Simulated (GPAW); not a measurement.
An input for GPAW 26.7.0 (InS (Pnnm)):

```python
import json
import numpy as np
from gpaw.mpi import world
from gpaw.response.g0w0 import G0W0

gw = G0W0('full.gpw',
    filename='gw',
    kpts=[0, 15, 17],
    bands=(36, 40),
    ecut=100.0,
    integrate_gamma='WS',
    ppa=True,
    ecut_extrapolation=True)
gw.calculate()
res = {mode: {k: v for k, v in r.items() if k != 'sigma_eskwn'}
       for mode, r in gw.all_results.items()}

if world.rank == 0:
    with open('result.json', 'w') as f:
        json.dump(res, f, default=lambda x: x.tolist())
```

The database entry behind the starting cell differs from later determinations by our own check (old, unrefined inner coordinates), so it need not match the best structure at ambient conditions.

```sh
mpirun -n 8 gpaw python run.py
```

The stored states that it reads are on a 4×2×4 mesh. It takes space group Pnnm (No. 58, orthorhombic). The conventional cell has a = 4.443 Å, b = 10.642 Å, c = 3.940 Å, α = 90.00°, β = 90.00°, γ = 90.00°. In has 3 S at 2.56 to 2.58 Å and 1 In at 2.80 Å nearest. Nearest to S lie 3 In at 2.56 to 2.58 Å. Farther neighbours and most contacts between anions are not listed.

Question: How long will it take on 8 MPI ranks of Intel Xeon Platinum 8259CL at 2.50GHz (Skylake/Cascade Lake), shared host, and how much memory?

It took 18 min; on shared hardware allow 9.1 min to 36 min. Peak host memory was 4.9 GiB.

The screening grows as filled bands × empty bands × pairs of k points, times the square of the screening basis for the matrix.

[Paths, hosts, dates, memory and timing lines, banners, echoed tables and standing remarks are left out of the program output.]

[Logs are printed without paths, hosts, clocks, repeated set-up lines and the standing remarks that a program may print on its own settings, such as how far it seeks lower states.]

[Runs of the session that timed out or met a known fault of the program may be left out.]

[Hosts, paths, dates, database ids (printed as entryN), source tags and the programs' standing remarks are cut or masked in the printed files.]
